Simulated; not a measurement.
# Collinear magnetic orders of hypothetical InNi3Bi, part 2 of 2

Aim: find out whether hypothetical InNi3Bi carries moments, and which collinear order costs least.

Plane-wave spin-polarised DFT; first run at LDA; each input names its own settings.

So far. Step 3 (Relaxing the structure): Little changed from the start: no atom moved by 0.005 Å and no cell edge by 0.1 %. The relaxed cell has a = 4.675 Å (conventional setting).

## 4. Start 1: ferro +++

Level of this step: LDA; plane-wave spin-polarised DFT, collinear, default PAW files, self-consistent single point.

The first start has every moment pointing the same way.

The input, input.yaml:

```yaml
crystal:
  lattice:
    - [4.67502339, 0.0, 0.0]
    - [0.0, 4.67502339, 0.0]
    - [0.0, 0.0, 4.67502339]
  atoms:
    - { symbol: In, position: [0.0, 0.0, 0.0] }
    - { symbol: Ni, position: [0.5, 0.5, 0.0], spin: 1.0 }
    - { symbol: Ni, position: [0.5, 0.0, 0.5], spin: 1.0 }
    - { symbol: Ni, position: [0.0, 0.5, 0.5], spin: 1.0 }
    - { symbol: Bi, position: [0.5, 0.5, 0.5] }
magnetization:
  spin_polarized: true
kpoints:
  mp_grid: { grid: [8, 8, 8] }
hamiltonian:
  xc: lda
scf:
  occupations: { method: fermi_dirac, width: 0.15 }
  lower_state_search: "off"
checkpoint:
  write: ground.run
  compress: false
  write_wavefunctions: false
  write_every: 100000
```

Launch:

```sh
$ dft run input.yaml --threads 2 --pin off --max-ram 5120MiB --backend cpu --events-out ev --progress --plain --runs-dir out
```

Numbers of over 12 decimals in the logs are rounded to 6 here.

What it wrote:

```text
[...]
Crystal: 5 atoms, lattice volume = 102.177 Å³
Basis set: ecut = 420 eV, 2007 PW (Γ)
Bands: 52, of which v1, the nominal top of the filled ones, is band 41 counted from 1 (40 counted from 0)
Symmetry: 48 space group operations
[...]
k-points: 35 of 512
[...]
Starting moments: Σ|m| = 3 μB on 3 of 5 sites
[...]
SCF iter   1: F=—  HF=-34863.128588 eV  |F-HF|=—  |Δ(HF+E_count)|=         —  Δρ=1.64e-1 (↑4.18e-2 ↓1.64e-1)  dr2=3.65e1  dr2_m=3.81e0  M=0.472 μB ∫|m|=0.541 μB  β_m=0.30  ethr=3.10e-3  ⟨swp⟩=8.0  Hψ=15209  notcnv=0  defer=12
[...]
SCF iter  17: F=-34858.132761 eV  HF=-34858.132761 eV  |F-HF|=7.42e-10  |Δ(HF+E_count)|=  8.00e-11  Δρ=4.98e-7 (↑4.88e-7 ↓4.98e-7)  dr2=7.43e-10  dr2_m=6.03e-13  M=0.000 μB ∫|m|=0.000 μB  ethr=2.17e-12  ⟨swp⟩=1.2  Hψ=8566  notcnv=0
[...]
SCF 1 converged in 17 iterations: F = -34858.132761 eV  dr2 = 7.43e-10
[...]
SCF converged after 17 iterations
Magnetization: 0.0000 μB (41.0000 up, 41.0000 down)
Absolute magnetization: 0.0000 μB (∫|ρ↑−ρ↓|, with the PAW one-centre terms)
[...]
Per-site moments (μB) at R_I (Å): [(3.6199004781513883e-8, 1.363618), (2.9869973371445395e-7, 0.964224), (2.9869973307331587e-7, 0.964224), (2.9869973361866734e-7, 0.964224), (1.230167154084172e-8, 0.964224)]
Free energy (F): -34858.132761 eV
[...]
Internal energy: -34857.709719 eV  (E = F + TS)
E sigma→0 (E₀):  -34857.921240 eV
Entropy (-TS):   -0.423042 eV (-84.608 meV/atom)
Fermi energy:    10.763638 eV
[...]
```

Run time: 14 s. Hardware: 2 threads of Arm Neoverse V2, shared host; peak memory 0.55 GiB; 27 s of CPU time.

The site moment vanishes on all atoms.

The run ends non-magnetic by the rule used here (no moment over 0.15 μB; the largest is 0.000).

## 5. Start 2: antiferro q=(0,0,1/2) +−+−+−

Wavevectors q are in fractions of the reciprocal vectors of the first cell as typed.

Opposed moments come next; the k mesh has the same density, so that energies compare.

The cell is doubled to 10 atoms to hold this order.

input.yaml, the sections that differ from step 4:

```yaml
crystal:
  lattice:
    - [4.67502339, 0.0, 0.0]
    - [0.0, 4.67502339, 0.0]
    - [0.0, 0.0, 9.35004678]
  atoms:
    - { symbol: In, position: [0.0, 0.0, 0.0] }
    - { symbol: In, position: [0.0, 0.0, 0.5] }
    - { symbol: Ni, position: [0.5, 0.5, 0.0], spin: 1.0 }
    - { symbol: Ni, position: [0.5, 0.5, 0.5], spin: -1.0 }
    - { symbol: Ni, position: [0.5, 0.0, 0.25], spin: 1.0 }
    - { symbol: Ni, position: [0.5, 0.0, 0.75], spin: -1.0 }
    - { symbol: Ni, position: [0.0, 0.5, 0.25], spin: 1.0 }
    - { symbol: Ni, position: [0.0, 0.5, 0.75], spin: -1.0 }
    - { symbol: Bi, position: [0.5, 0.5, 0.25] }
    - { symbol: Bi, position: [0.5, 0.5, 0.75] }
kpoints:
  mp_grid: { grid: [8, 8, 4] }
# magnetization, hamiltonian, scf, checkpoint: as in step 4
```

What it wrote:

```text
[...]
Crystal: 10 atoms, lattice volume = 204.353 Å³
Basis set: ecut = 420 eV, 3991 PW (Γ)
Bands: 104, of which v1, the nominal top of the filled ones, is band 82 counted from 1 (81 counted from 0)
Symmetry: 8 space group operations
[...]
k-points: 45 of 256 (time reversal used)
[...]
Starting moments: Σ|m| = 6 μB on 6 of 10 sites
Starting magnetic order: antiferromagnet; a translation exchanges its spin sublattices: spin-degenerate at every k-point
[...]
SCF iter   1: F=—  HF=-69726.240509 eV  |F-HF|=—  |Δ(HF+E_count)|=         —  Δρ=1.20e-1 (↑1.20e-1 ↓1.20e-1)  dr2=7.33e1  dr2_m=7.87e0  M=0.000 μB ∫|m|=1.003 μB  β_m=0.30  ethr=3.10e-3  ⟨swp⟩=5.3  Hψ=17835  notcnv=0  defer=196
[...]
SCF iter  21: F=-69716.265521 eV  HF=-69716.265521 eV  |F-HF|=4.42e-9  |Δ(HF+E_count)|=   3.65e-9  Δρ=8.15e-7 (↑8.15e-7 ↓8.15e-7)  dr2=4.79e-9  dr2_m=1.24e-11  M=0.000 μB ∫|m|=0.000 μB  ethr=8.36e-12  ⟨swp⟩=2.0  Hψ=10357  notcnv=0
[...]
SCF 1 converged in 21 iterations: F = -69716.265521 eV  dr2 = 4.79e-9
[...]
SCF converged after 21 iterations
Magnetization: 0.0000 μB (82.0000 up, 82.0000 down)
Absolute magnetization: 0.0000 μB (∫|ρ↑−ρ↓|, with the PAW one-centre terms)
[...]
Per-site moments (μB) at R_I (Å): [(-1.2208201610636582e-8, 1.363618), (1.2208201610636466e-8, 1.363618), (1.6708723593063586e-6, 0.964224), (-1.6708723593063586e-6, 0.964224), (-6.70386465766846e-7, 0.964224), (6.70386465766846e-7, 0.964224), (-6.703864657668459e-7, 0.964224), (6.703864657668458e-7, 0.964224), (9.593684966136829e-9, 0.964224), (-9.593684966136554e-9, 0.964224)]
Free energy (F): -69716.265521 eV
[...]
Internal energy: -69715.419442 eV  (E = F + TS)
E sigma→0 (E₀):  -69715.842482 eV
Entropy (-TS):   -0.846079 eV (-84.608 meV/atom)
Fermi energy:    10.763626 eV
[...]
```

Wall time 76 s (2 threads); peak memory 1.2 GiB.

The site moment vanishes on all atoms.

The run ends non-magnetic by the rule used here (no moment over 0.15 μB; the largest is 0.000).

## 6. Results

* lowest state found: non-magnetic
* starts that kept a moment: 0 of 2

**Reading.** None of the 2 starts keeps a moment, so these runs find no magnetism at this level; orders in larger cells may still exist. The runs' energies spread over under 0.001 meV an atom. Over both relaxations the volume changed by +53.2 %. The shortest Ni–Ni distance went from 2.87 to 3.31 Å.

To bear in mind: Only free energies at a smearing of 0.15 eV are compared; with states at the Fermi level the differences shift at zero width. Only the starts of this study were tried; further patterns, canted and longer-period orders are not in the ranking. The program's own search for lower states was off in the run that this rests on. The compound is invented; its stability against other structures was not tested.

[Logs and program files are shortened in this print: banners, set-up blocks, solver, clock and traceback lines can be left out without a mark of their own.]

[Logs are printed without paths, hosts, clocks, repeated set-up lines and the standing remarks that a program may print on its own settings, such as how far it seeks lower states.]

[Hosts, paths, dates, database ids (printed as entryN), source tags and the programs' standing remarks are cut or masked in the printed files.]

[Where a cell is said to come from a database of computed structures, the database is the Materials Project.]
